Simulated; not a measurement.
## H_i (4-fold void) in MgS (F-43m), charge +1

How does the lattice of MgS (F-43m) respond to H_i (4-fold void) at charge +1, and which states lie at the filling edge? The model is a cell of 54 host atoms with 1 H put in.

Program: an electronic-structure code. Level of theory: plane-wave PAW DFT, PBEsol; relaxation and single points of a defect supercell at fixed charge in a uniform background. Results are calculated unless marked as measured.

## Step 1: Starting point

The cell holds 55 atoms: 27 Mg, 27 S and 1 H. Cell: a = 11.989 Å, b = 11.989 Å, c = 11.989 Å, α = 60.0°, β = 60.0°, γ = 60.0°. It derives from MgS (space group F-43m). Nearest the centre at fractional (0.250, 0.250, 0.917): H55 at 0.00 Å, Mg25 at 2.45 Å, Mg19 at 2.45 Å, Mg7 at 2.45 Å, Mg29 at 2.45 Å, S20 at 2.83 Å, S8 at 2.83 Å, S2 at 2.83 Å. The cell carries charge +1.

Coordinates:

```xyz
55
Lattice="0.0000 8.4773 8.4773 8.4773 0.0000 8.4773 8.4773 8.4773 0.0000" Properties=species:S:1:pos:R:3 pbc="T T T"
Mg    0.0000    0.0000    0.0000
S     1.4129    1.4129    1.4129
Mg    2.8258    2.8258    0.0000
S     4.2386    4.2386    1.4129
Mg    5.6515    5.6515    0.0000
S     7.0644    7.0644    1.4129
Mg    2.8258    0.0000    2.8258
S     4.2386    1.4129    4.2386
Mg    5.6515    2.8258    2.8258
S     7.0644    4.2386    4.2386
Mg    8.4773    5.6515    2.8258
S     9.8902    7.0644    4.2386
Mg    5.6515    0.0000    5.6515
S     7.0644    1.4129    7.0644
Mg    8.4773    2.8258    5.6515
S     9.8902    4.2386    7.0644
Mg   11.3031    5.6515    5.6515
S    12.7159    7.0644    7.0644
Mg    0.0000    2.8258    2.8258
S     1.4129    4.2386    4.2386
Mg    2.8258    5.6515    2.8258
S     4.2386    7.0644    4.2386
Mg    5.6515    8.4773    2.8258
S     7.0644    9.8902    4.2386
Mg    2.8258    2.8258    5.6515
S     4.2386    4.2386    7.0644
Mg    5.6515    5.6515    5.6515
S     7.0644    7.0644    7.0644
Mg    8.4773    8.4773    5.6515
S     9.8902    9.8902    7.0644
Mg    5.6515    2.8258    8.4773
S     7.0644    4.2386    9.8902
Mg    8.4773    5.6515    8.4773
S     9.8902    7.0644    9.8902
Mg   11.3031    8.4773    8.4773
S    12.7159    9.8902    9.8902
Mg    0.0000    5.6515    5.6515
S     1.4129    7.0644    7.0644
Mg    2.8258    8.4773    5.6515
S     4.2386    9.8902    7.0644
Mg    5.6515   11.3031    5.6515
S     7.0644   12.7159    7.0644
Mg    2.8258    5.6515    8.4773
S     4.2386    7.0644    9.8902
Mg    5.6515    8.4773    8.4773
S     7.0644    9.8902    9.8902
Mg    8.4773   11.3031    8.4773
S     9.8902   12.7159    9.8902
Mg    5.6515    5.6515   11.3031
S     7.0644    7.0644   12.7159
Mg    8.4773    8.4773   11.3031
S     9.8902    9.8902   12.7159
Mg   11.3031   11.3031   11.3031
S    12.7159   12.7159   12.7159
H     9.8902    9.8902    4.2386
```

The host's dielectric constants go in as inputs: 4.14 for the electrons alone, 6.69 with the ions, from a response run on this crystal (DFPT, PBEsol) at that run's own cell.

The cell's shortest repeat is 12.0 Å.

## Step 2: Relaxing the atoms, PBEsol

Each atom starts 0.03 Å or so off its site in a random direction: a symmetric start keeps its symmetry, and would miss off-centre moves and Jahn–Teller distortions. Forces are taken at the zone centre alone. The cell holds 1 electron fewer than the neutral one, with a uniform background that keeps it neutral on the whole.

qp1.relax_smeared/input.yaml reads:

```yaml
crystal:
  lattice:
    - [0.0, 2.8257662, 2.8257662]
    - [2.8257662, 0.0, 2.8257662]
    - [2.8257662, 2.8257662, 0.0]
  atoms:
    - { symbol: Mg, position: [0.0, 0.0, 0.0] }
    - { symbol: S, position: [0.25, 0.25, 0.25] }
  supercell: [3, 3, 3]
  defects: [{ interstitial: { symbol: H, position: [0.25, 0.25, 0.916667] } }]
total_charge: 1
basis:
  ecutwfc: 340
  xc_grid: 2
hamiltonian:
  xc: pbesol
kpoints:
  mp_grid: { grid: [1, 1, 1] }
scf:
  occupations: { method: fermi_dirac, width: 0.01 }
  max_iter: 100
output:
  forces: true
  charged_corrections: { epsilon: 4.14, static_epsilon: 6.69 }
relax:
  f_tol: 0.01
  max_steps: 80
  random_displacement: { amplitude: 0.03, seed: 7 }
checkpoint:
  write: "../qp1.relax_smeared.run"
  compress: false
  write_wavefunctions: true
  write_every: 100000
```

Command:

```bash
dft run input.yaml --threads 4 --pin off --max-ram 7536MiB --backend cpu --events-out ev --progress --plain --runs-dir out
```

Numbers of over 12 decimals in the logs are rounded to 6 here.

What it wrote:

```text
[... repeated set-up lines and file paths are left out, and long positions are rounded to six places ...]
Warning: basis.ecutwfc = 340 eV is below the records' recommended 420 eV, and the density's cutoff is lower with it unless basis.ecutrho_ratio is high enough to keep the records' density cutoff: compare with a run at a higher cutoff
Engine: dft, x86_64-unknown-linux-gnu
Pseudopotentials: kind: paw
Pseudopotential: Mg, paw, valence charge 10, recommended cutoff 420 eV (normal), Mg.paw
Pseudopotential: S, paw, valence charge 6, recommended cutoff 420 eV (normal), S.paw
Pseudopotential: H, paw, valence charge 1, recommended cutoff 420 eV (normal), H.paw
Functional definition: PBEsol
  exchange = pbesol_x
  correlation = pbesol_c
Crystal: 55 atoms, lattice volume = 1218.435 Å³
Basis set: ecut = 340 eV, 17261 PW (Γ), exchange–correlation on 150×150×150 points (8 copies of the dense FFT grid, shifted against one another)
Bands: 271, of which v1, the nominal top of the filled ones, is band 216 counted from 1 (215 counted from 0)
Symmetry: 1 space group operations
k-points: 1
Non-local potential: Mg, projectors of the file, l = 0: 3, l = 1: 2, l = 2: 1
Non-local potential: S, projectors of the file, l = 0: 2, l = 1: 2, l = 2: 2
Non-local potential: H, projectors of the file, l = 0: 2, l = 1: 1
PAW form: soft (Blöchl's): semilocal exchange-correlation on the pseudo side does not see the compensation charge
PAW frozen core: Mg, regenerated for the run's functional, and the local potential with it (the file was generated under x = pbe(κ = 0.804, μ = 0.219515), c = pbe(β = 0.066725))
PAW frozen core: S, regenerated for the run's functional, and the local potential with it (the file was generated under x = pbe(κ = 0.804, μ = 0.219515), c = pbe(β = 0.066725))
PAW one-centre angular grid: Mg, 110 points (default); XC on 64 Gauss nodes
PAW one-centre angular grid: S, 110 points (default); XC on 64 Gauss nodes
PAW one-centre angular grid: H, 110 points (default); XC on 64 Gauss nodes
Initial density: superposition of atomic densities (neutral atoms scaled as one to the charged cell's electrons: chi_scale 0, normalization atom), corrected by the library's trained network
Initial wavefunctions: pseudopotential atomic-orbital guess
Functional: x = pbesol(κ = 0.804, μ = 0.123457), c = pbesol(β = 0.046)
SCF iter   1: F=—  HF=-75609.194748 eV  |F-HF|=—  |Δ(HF+E_count)|=         —  Δρ=1.40e-2  dr2=6.51e0  ethr=1.77e-3  ⟨swp⟩=6.0  Hψ=998  notcnv=0  defer=25
preconditioner: auto → Resta (q_TF=auto, 2.295 Å⁻¹)  ε∞=3.6  [insulator: Δε(μ)=1.687 eV  Ē_g=9.663 eV  σ=0.010 eV  W_gap=1.00  n_scr=258 (ndim 8)  ℏωp=15.6 eV  f_vac=0.018  D(μ)=0.00/eV (n_scr^D=0)  ε∞_Penn≈3.6]
SCF iter   2: F=—  HF=-75607.556448 eV  |F-HF|=—  |Δ(HF+E_count)|=    1.64e0  Δρ=4.87e-3  dr2=8.04e-1  ethr=1.51e-3  ⟨swp⟩=3.0  Hψ=402  notcnv=0  defer=47
SCF iter   3: F=—  HF=-75607.785628 eV  |F-HF|=—  |Δ(HF+E_count)|=   2.29e-1  Δρ=1.49e-2  dr2=7.32e0  ethr=1.86e-4  ⟨swp⟩=3.0  Hψ=405  notcnv=0  defer=48  recentre
SCF iter   4: F=—  HF=-75607.648314 eV  |F-HF|=—  |Δ(HF+E_count)|=   1.37e-1  Δρ=5.94e-3  dr2=1.29e0  ethr=1.86e-4  ⟨swp⟩=4.0  Hψ=408  notcnv=0  defer=47
SCF iter   5: F=—  HF=-75607.459672 eV  |F-HF|=—  |Δ(HF+E_count)|=   1.89e-1  Δρ=4.08e-3  dr2=6.52e-1  ethr=1.86e-4  ⟨swp⟩=3.0  Hψ=401  notcnv=0  defer=47
SCF iter   6: F=—  HF=-75607.390977 eV  |F-HF|=—  |Δ(HF+E_count)|=   6.87e-2  Δρ=3.38e-3  dr2=4.24e-1  ethr=1.51e-4  ⟨swp⟩=2.0  Hψ=225  notcnv=0  defer=47
SCF iter   7: F=—  HF=-75607.446444 eV  |F-HF|=—  |Δ(HF+E_count)|=   5.55e-2  Δρ=1.29e-2  dr2=5.95e0  ethr=9.81e-5  ⟨swp⟩=3.0  Hψ=405  notcnv=0  defer=48  recentre
SCF iter   8: F=—  HF=-75607.366951 eV  |F-HF|=—  |Δ(HF+E_count)|=   7.95e-2  Δρ=2.86e-3  dr2=2.94e-1  ethr=9.81e-5  ⟨swp⟩=2.0  Hψ=305  notcnv=0  defer=48
SCF iter   9: F=—  HF=-75607.352595 eV  |F-HF|=—  |Δ(HF+E_count)|=   1.44e-2  Δρ=2.48e-4  dr2=2.43e-3  ethr=6.81e-5  ⟨swp⟩=1.0  Hψ=312  notcnv=0  defer=48
SCF iter  10: F=—  HF=-75607.357953 eV  |F-HF|=—  |Δ(HF+E_count)|=   5.36e-3  Δρ=2.25e-3  dr2=1.77e-1  ethr=5.63e-7  ⟨swp⟩=2.0  Hψ=305  notcnv=0  defer=48
SCF iter  11: F=—  HF=-75607.352806 eV  |F-HF|=—  |Δ(HF+E_count)|=   5.15e-3  Δρ=5.21e-5  dr2=7.26e-5  ethr=5.63e-7  ⟨swp⟩=2.0  Hψ=305  notcnv=0  defer=48
SCF iter  12: F=—  HF=-75607.352839 eV  |F-HF|=—  |Δ(HF+E_count)|=   3.27e-5  Δρ=2.75e-4  dr2=2.70e-3  ethr=1.68e-8  ⟨swp⟩=2.0  Hψ=305  notcnv=0  defer=48
SCF iter  13: F=—  HF=-75607.352814 eV  |F-HF|=—  |Δ(HF+E_count)|=   2.42e-5  Δρ=1.93e-4  dr2=1.33e-3  ethr=1.68e-8  ⟨swp⟩=2.0  Hψ=305  notcnv=0  defer=48
SCF iter  14: F=—  HF=-75607.352799 eV  |F-HF|=—  |Δ(HF+E_count)|=   1.59e-5  Δρ=8.06e-5  dr2=2.32e-4  ethr=1.68e-8  ⟨swp⟩=2.0  Hψ=305  notcnv=0  defer=48
SCF iter  15: F=—  HF=-75607.352795 eV  |F-HF|=—  |Δ(HF+E_count)|=   3.03e-6  Δρ=3.11e-5  dr2=3.43e-5  ethr=1.68e-8  ⟨swp⟩=1.0  Hψ=223  notcnv=0  defer=48
SCF iter  16: F=—  HF=-75607.352795 eV  |F-HF|=—  |Δ(HF+E_count)|=   3.12e-7  Δρ=1.96e-5  dr2=1.37e-5  ethr=7.93e-9  ⟨swp⟩=1.0  Hψ=223  notcnv=0  defer=48
SCF iter  17: F=-75607.352795 eV  HF=-75607.352795 eV  |F-HF|=1.89e-7  |Δ(HF+E_count)|=   2.04e-7  Δρ=2.51e-6  dr2=2.24e-7  ethr=5.79e-10  ⟨swp⟩=2.0  Hψ=499  notcnv=0
SCF 1 converged in 17 iterations: F = -75607.352795 eV  dr2 = 2.24e-7
  greatest PAW one-centre occupation: 1.000 electrons in one spin orbital (limit 2), on the Mg atom at site 22 (counted from 0), in its partial waves of l = 0
relax step   1: F+E_penalty+E_count = -75607.35279477 eV  Δ(F+E_penalty+E_count) = +0.000e0 eV  max|allowed force component| = 4.126e-1 eV/Å  Δτ_max = 0.0000 Å  (17 SCF iters, dr2 threshold 2.50e-6 eV, accepted)
[... the SCF cycles and remarks between the steps are left out from here to the last step ...]
relax step   2: F+E_penalty+E_count = -75607.63100709 eV  Δ(F+E_penalty+E_count) = -2.782e-1 eV  max|allowed force component| = 4.728e-1 eV/Å  Δτ_max = 0.1577 Å  (11 SCF iters, dr2 threshold 1.06e-5 eV, accepted)
relax step   3: F+E_penalty+E_count = -75607.87146622 eV  Δ(F+E_penalty+E_count) = -2.405e-1 eV  max|allowed force component| = 9.733e-1 eV/Å  Δτ_max = 0.1951 Å  (6 SCF iters, dr2 threshold 1.40e-5 eV, accepted)
relax step   4: F+E_penalty+E_count = -75608.20105478 eV  Δ(F+E_penalty+E_count) = -3.296e-1 eV  max|allowed force component| = 1.600e0 eV/Å  Δτ_max = 0.1952 Å  (5 SCF iters, dr2 threshold 1.00e-4 eV, accepted)
relax step   5: F+E_penalty+E_count = -75608.50773595 eV  Δ(F+E_penalty+E_count) = -3.067e-1 eV  max|allowed force component| = 1.988e0 eV/Å  Δτ_max = 0.2000 Å  (5 SCF iters, dr2 threshold 1.00e-4 eV, accepted)
relax step   6: F+E_penalty+E_count = -75608.89130503 eV  Δ(F+E_penalty+E_count) = -3.836e-1 eV  max|allowed force component| = 2.310e0 eV/Å  Δτ_max = 0.2000 Å  (4 SCF iters, dr2 threshold 1.00e-4 eV, accepted)
relax step   7: F+E_penalty+E_count = -75609.70642773 eV  Δ(F+E_penalty+E_count) = -8.151e-1 eV  max|allowed force component| = 2.109e0 eV/Å  Δτ_max = 0.1949 Å  (4 SCF iters, dr2 threshold 1.00e-4 eV, accepted)
relax step   8: F+E_penalty+E_count = -75609.83094394 eV  Δ(F+E_penalty+E_count) = -1.245e-1 eV  max|allowed force component| = 4.197e0 eV/Å  Δτ_max = 0.1975 Å  (5 SCF iters, dr2 threshold 1.00e-4 eV, accepted)
relax step   9: F+E_penalty+E_count = -75610.18850829 eV  Δ(F+E_penalty+E_count) = -3.576e-1 eV  max|allowed force component| = 3.860e-1 eV/Å  Δτ_max = 0.1932 Å  (5 SCF iters, dr2 threshold 1.00e-4 eV, accepted)
relax step  10: F+E_penalty+E_count = -75610.23142279 eV  Δ(F+E_penalty+E_count) = -4.291e-2 eV  max|allowed force component| = 4.085e-1 eV/Å  Δτ_max = 0.2000 Å  (5 SCF iters, dr2 threshold 9.31e-6 eV, accepted)
relax step  11: F+E_penalty+E_count = -75610.26295833 eV  Δ(F+E_penalty+E_count) = -3.154e-2 eV  max|allowed force component| = 3.644e-1 eV/Å  Δτ_max = 0.1950 Å  (5 SCF iters, dr2 threshold 1.04e-5 eV, accepted)
relax step  12: F+E_penalty+E_count = -75610.29599798 eV  Δ(F+E_penalty+E_count) = -3.304e-2 eV  max|allowed force component| = 1.852e-1 eV/Å  Δτ_max = 0.2000 Å  (4 SCF iters, dr2 threshold 1.00e-4 eV, accepted)
relax step  13: F+E_penalty+E_count = -75610.32045624 eV  Δ(F+E_penalty+E_count) = -2.446e-2 eV  max|allowed force component| = 4.270e-2 eV/Å  Δτ_max = 0.2000 Å  (5 SCF iters, dr2 threshold 8.85e-6 eV, accepted)
relax step  14: F+E_penalty+E_count = -75610.33102160 eV  Δ(F+E_penalty+E_count) = -1.057e-2 eV  max|allowed force component| = 2.515e-2 eV/Å  Δτ_max = 0.1912 Å  (7 SCF iters, dr2 threshold 1.14e-7 eV, accepted)
relax step  15: F+E_penalty+E_count = -75610.32788976 eV  Δ(F+E_penalty+E_count) = +3.132e-3 eV  max|allowed force component| = 2.194e-1 eV/Å  Δτ_max = 0.1951 Å  (6 SCF iters, rejected (line search))
relax step  16: F+E_penalty+E_count = -75610.33252573 eV  Δ(F+E_penalty+E_count) = -1.504e-3 eV  max|allowed force component| = 8.423e-3 eV/Å  Δτ_max = 0.0756 Å  (6 SCF iters, accepted)
relax step  17: F+E_penalty+E_count = -75610.33247408 eV  Δ(F+E_penalty+E_count) = +5.164e-5 eV  max|allowed force component| = 3.307e-2 eV/Å  Δτ_max = 0.0665 Å  (6 SCF iters, rejected (line search))
relax step  18: F+E_penalty+E_count = -75610.33270298 eV  Δ(F+E_penalty+E_count) = -1.773e-4 eV  max|allowed force component| = 6.760e-3 eV/Å  Δτ_max = 0.0324 Å  (5 SCF iters, accepted)
relax step  19: F+E_penalty+E_count = -75610.33269954 eV  Δ(F+E_penalty+E_count) = +3.442e-6 eV  max|allowed force component| = 1.239e-2 eV/Å  Δτ_max = 0.0232 Å  (5 SCF iters, rejected (line search))
SCF iter   1: F=—  HF=-75610.332655 eV  |F-HF|=—  |Δ(HF+E_count)|=         —  Δρ=1.64e-4  dr2=1.66e-4  ethr=3.66e-7  ⟨swp⟩=6.0  Hψ=801  notcnv=0  defer=27
SCF iter   2: F=—  HF=-75610.332657 eV  |F-HF|=—  |Δ(HF+E_count)|=   1.61e-6  Δρ=8.77e-5  dr2=4.81e-5  ethr=3.83e-8  ⟨swp⟩=2.0  Hψ=340  notcnv=0  defer=28
SCF iter   3: F=—  HF=-75610.332761 eV  |F-HF|=—  |Δ(HF+E_count)|=   1.04e-4  Δρ=7.47e-6  dr2=9.24e-7  ethr=1.11e-8  ⟨swp⟩=2.0  Hψ=397  notcnv=0  defer=28
SCF iter   4: F=—  HF=-75610.332761 eV  |F-HF|=—  |Δ(HF+E_count)|=   2.05e-7  Δρ=2.56e-6  dr2=1.33e-7  ethr=2.31e-11  ⟨swp⟩=5.0  Hψ=924  notcnv=0
SCF iter   5: F=-75610.332761 eV  HF=-75610.332761 eV  |F-HF|=4.07e-10  |Δ(HF+E_count)|=   3.89e-8  Δρ=6.08e-7  dr2=8.39e-9  ethr=2.31e-11  ⟨swp⟩=4.0  Hψ=775  notcnv=0
SCF 20 converged in 5 iterations: F = -75610.332761 eV  dr2 = 8.39e-9
relax step  20: F+E_penalty+E_count = -75610.33276079 eV  Δ(F+E_penalty+E_count) = -5.781e-5 eV  max|allowed force component| = 2.358e-3 eV/Å  Δτ_max = 0.0113 Å  (5 SCF iters, accepted)
NSCF: frozen V_eff on 1 k-points
the band table was solved once a step of the walk had ended and its energy, with any forces and stress, was formed, with the checks that follow a solve (1113 applications of the Hamiltonian). They found nothing against the state; [...]
SCF converged after 5 iterations
Free energy (F): -75610.332761 eV
Harris-Foulkes:  -75610.332761 eV  (|F-HF|=4.07e-10)
Internal energy: -75610.332761 eV  (E = F + TS)
E sigma→0 (E₀):  -75610.332761 eV
Fermi energy:    4.813189 eV
--- Per-component energies (eV) ---
  E_band       = -9936.505999
  E_kinetic    = 4984.147010
  E_local      = -50880.169896  (includes V_loc(G=0)·N_el)
  E_nonlocal   = 3357.719106
  E_hartree    = 18427.344456
  E_xc         = -3395.445403
  E_vxc        = -3397.047396  (∫ρ·V_xc dr)
  E_paw        = -23366.945701  (= ΣΔE_a)
  E_vpaw       = -855.840818  (= ΣTr[D̂ρ^β])
  E_aug_tail   = -0.001771  (compensation charges beyond the density's cutoff)
  E_ewald      = -24740.242475
  E_core_change = 3.261912  (= ΣΔE_core)
  E_smearing   = -0.000000  (= −TS)
  E_closure    = -0.000000  (closes the sum)
  E_deformation_potential = 10.557443  (in the stress; not in F)
  Σ components = -75610.332761   (vs F -75610.332761, Δ=0.00e0)
--- Forces (eV/Å), atoms counted from 1 ---
  atom   1  Mg     0.00040580    -0.00009006    -0.00159245
  atom   2  S      0.00023722     0.00029725    -0.00069842
  [... 4 atoms left out ...]
  atom   7  Mg     0.00207906     0.00019303    -0.00064005
  atom   8  S     -0.00124122    -0.00040172    -0.00008541
  [... 10 atoms left out ...]
  atom  19  Mg     0.00036484     0.00160289    -0.00005827
  atom  20  S      0.00004192    -0.00082567     0.00077578
  [... 3 atoms left out ...]
  atom  24  S      0.00106513    -0.00108830    -0.00157471
  atom  25  Mg     0.00086311     0.00070812     0.00021105
  [... 3 atoms left out ...]
  atom  29  Mg     0.00006533     0.00038942     0.00171034
  atom  30  S     -0.00051330    -0.00012311    -0.00102343
  [... 24 atoms left out ...]
  atom  55  H     -0.00235765     0.00176231     0.00230658
  max |Σ_I F_I| component: 5.86e-6 eV/Å
--- Charged-cell corrections in eV (Makov–Payne, q = +1.000 e, ε = 6.690) ---
  F (periodic)     = -75610.332761  (uncorrected; the corrections below are reported, never added to it)
  E_corr1          = +0.291028  (monopole, q²α_M/2εL)
  F Makov-Payne    = -75610.041733  (F + E_corr1; no measured alignment; for a localised charge, not one spread in a band: unchecked)
  no potential alignment in this run, which stands beside a crystal: run the host's input off dft write-host-input, and read the two finished runs by dft place-levels (neither reads a slab, a wire or a sheet, whose cell leaves a vacuum)
--- Band table (eV) ---
  k-point 0: bands = ["-70.8991", "-70.4499", "-70.4498", "-70.4495", [... 263 left out ...] "10.9500", "10.9833", "10.9833", "10.9932"]
--- Relaxed structure (20 steps of the walk, 17 accepted, 0 SCFs on fresh bases) ---
  F+E_penalty+E_count = -75610.33276079 eV   max|allowed force component| = 2.358e-3 eV/Å
  atoms:
    - { symbol: Mg, position: [-0.001104, -9.753357956096e-5, 0.003575] }
    - { symbol: S, position: [0.082451, 0.086315, 0.084498] }
    [... 4 atoms left out ...]
    - { symbol: Mg, position: [-0.001102, 0.337202, 0.003570] }
    - { symbol: S, position: [0.083686, 0.418961, 0.085344] }
    [... 10 atoms left out ...]
    - { symbol: Mg, position: [0.329520, -0.005759, 0.021569] }
    - { symbol: S, position: [0.417722, 0.086266, 0.086245] }
    [... 3 atoms left out ...]
    - { symbol: S, position: [0.380725, 0.097496, 0.763866] }
    - { symbol: Mg, position: [0.332586, 0.336532, 0.002898] }
    [... 3 atoms left out ...]
    - { symbol: Mg, position: [0.329466, 0.355184, 0.660645] }
    - { symbol: S, position: [0.417706, 0.419867, 0.752641] }
    [... 24 atoms left out ...]
    - { symbol: H, position: [0.240763, 0.144035, 0.810705] }
```

Elapsed: 43 s, on 4 threads of Intel Xeon 6975P-C (Granite Rapids), shared host; peak memory 1.3 GiB; 2.5 min of CPU time.

The steps of the relaxation:

```csv
step,energy less that of the first step (eV),largest force component (eV/Å)
1,0.0000,0.4126
2,-0.2782,0.4728
3,-0.5187,0.9733
4,-0.8483,1.5997
5,-1.1549,1.9878
6,-1.5385,2.3104
7,-2.3536,2.1093
8,-2.4781,4.1975
9,-2.8357,0.3860
10,-2.8786,0.4085
11,-2.9102,0.3644
12,-2.9432,0.1852
13,-2.9677,0.0427
14,-2.9782,0.0251
15,-2.9751,0.2194
16,-2.9797,0.0084
17,-2.9797,0.0331
18,-2.9799,0.0068
19,-2.9799,0.0124
20,-2.9800,0.0024
```

Relaxation steps 15, 17, 19 were tried and not accepted.

The atoms that moved most (Å, from the sites as typed, ahead of the random displacement, the mean shift of all atoms taken out):

```csv
atom,dx,dy,dz,length
H55,-1.799,-0.973,-0.975,2.266
Mg41,-0.224,0.275,0.275,0.449
S24,0.235,-0.184,-0.183,0.350
Mg19,0.131,0.154,-0.080,0.218
Mg29,0.132,-0.080,0.154,0.218
Mg23,-0.102,-0.080,-0.080,0.153
S42,0.069,0.026,0.026,0.079
Mg45,0.046,0.008,0.053,0.071
```

The largest force component ends at 0.0024 eV/Å, within the tolerance of 0.01 eV/Å. The energy fell by 2.98 eV, counted from the randomly displaced start.

Neighbours of H55 at the end:

```csv
atom,distance (Å)
S24,1.370
Mg19,2.643
Mg23,2.646
Mg29,2.646
S2,2.769
S6,2.771
S12,2.772
Mg1,3.324
Mg7,3.324
Mg11,3.326
```

Among the atoms that came to bonding distance: S24–H55 1.37 Å (from 2.83).

(Continued in part 2 of 2.)

[Logs are printed without paths, hosts, clocks, repeated set-up lines and the standing remarks that a program may print on its own settings, such as how far it seeks lower states.]

[Hosts, paths, dates, database ids (printed as entryN), source tags and the programs' standing remarks are cut or masked in the printed files.]

[A defect's name tells the site on which it was built; relaxed atoms can leave that site.]

[For some hosts the program warned that the k-mesh of the response run may be too coarse for force constants and the static dielectric constant; such warnings are not shown here.]
